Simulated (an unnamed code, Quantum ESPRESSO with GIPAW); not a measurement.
# C2H3N: what the 13C spectrum says of the structure

A crystal of composition C2H3N (one database entry, not always the ambient form) has the 13C spectrum and parameters below, calculated by GIPAW (PBEsol; shifts against TMS, scatter of the reference line 0.8 ppm; spans on the shift scale).

Simulated spectrum: 13C MAS at 12.5 kHz, 9.4 T (100.7 MHz), lines broadened by 1.2 ppm; rigid lattice, with dipolar and J couplings left out. Its lines over 1.5 % of the strongest:

| δ (ppm) | area |
| --- | --- |
| 373.5 | 0.02 |
| 249.3 | 0.21 |
| 125.1 | 0.59 |
| 0.9 | 0.12 |
| -4.9 | 1.00 |
| -123.2 | 0.06 |

| line | δ_iso (ppm) | relative area | span (ppm) | skew |
| --- | --- | --- | --- | --- |
| A | 125.1 | 1 | 351.1 | 1.00 |
| B | -4.9 | 1 | 24.0 | 0.87 |

**Question.** What do these values say of the surroundings and site symmetry of C?

The bonded neighbours set the region: A with NC; B with CH3. The structure behind these values (space group P2_1/c; other structures could give like values):

| line | surroundings | neighbours | bonds (Å) | site symmetry |
| --- | --- | --- | --- | --- |
| A | CNC | 2 | 1.17 to 1.44 | 1 |
| B | CCH3 | 4 | 1.10 to 1.44 | 1 |

Measured cost of this study's runs, whether or not they are used above (PBEsol, H3C2N, 24 atoms, k-mesh 4×2×2, cutoff 55 Ry), all on 4 MPI ranks of Arm Neoverse V1, shared host:

| program | run | wall time |
| --- | --- | --- |
| Quantum ESPRESSO's pw.x | SCF | 58 s |
| Quantum ESPRESSO's gipaw.x | NMR shieldings | 9.7 min |

Each time is that of one step. Some steps read the files of earlier runs, which need not all be listed here.

[Hosts, paths, dates, database ids (printed as entryN), source tags and the programs' standing remarks are cut or masked in the printed files.]

[This study's Quantum ESPRESSO runs used a patched development version (8.0dev).]
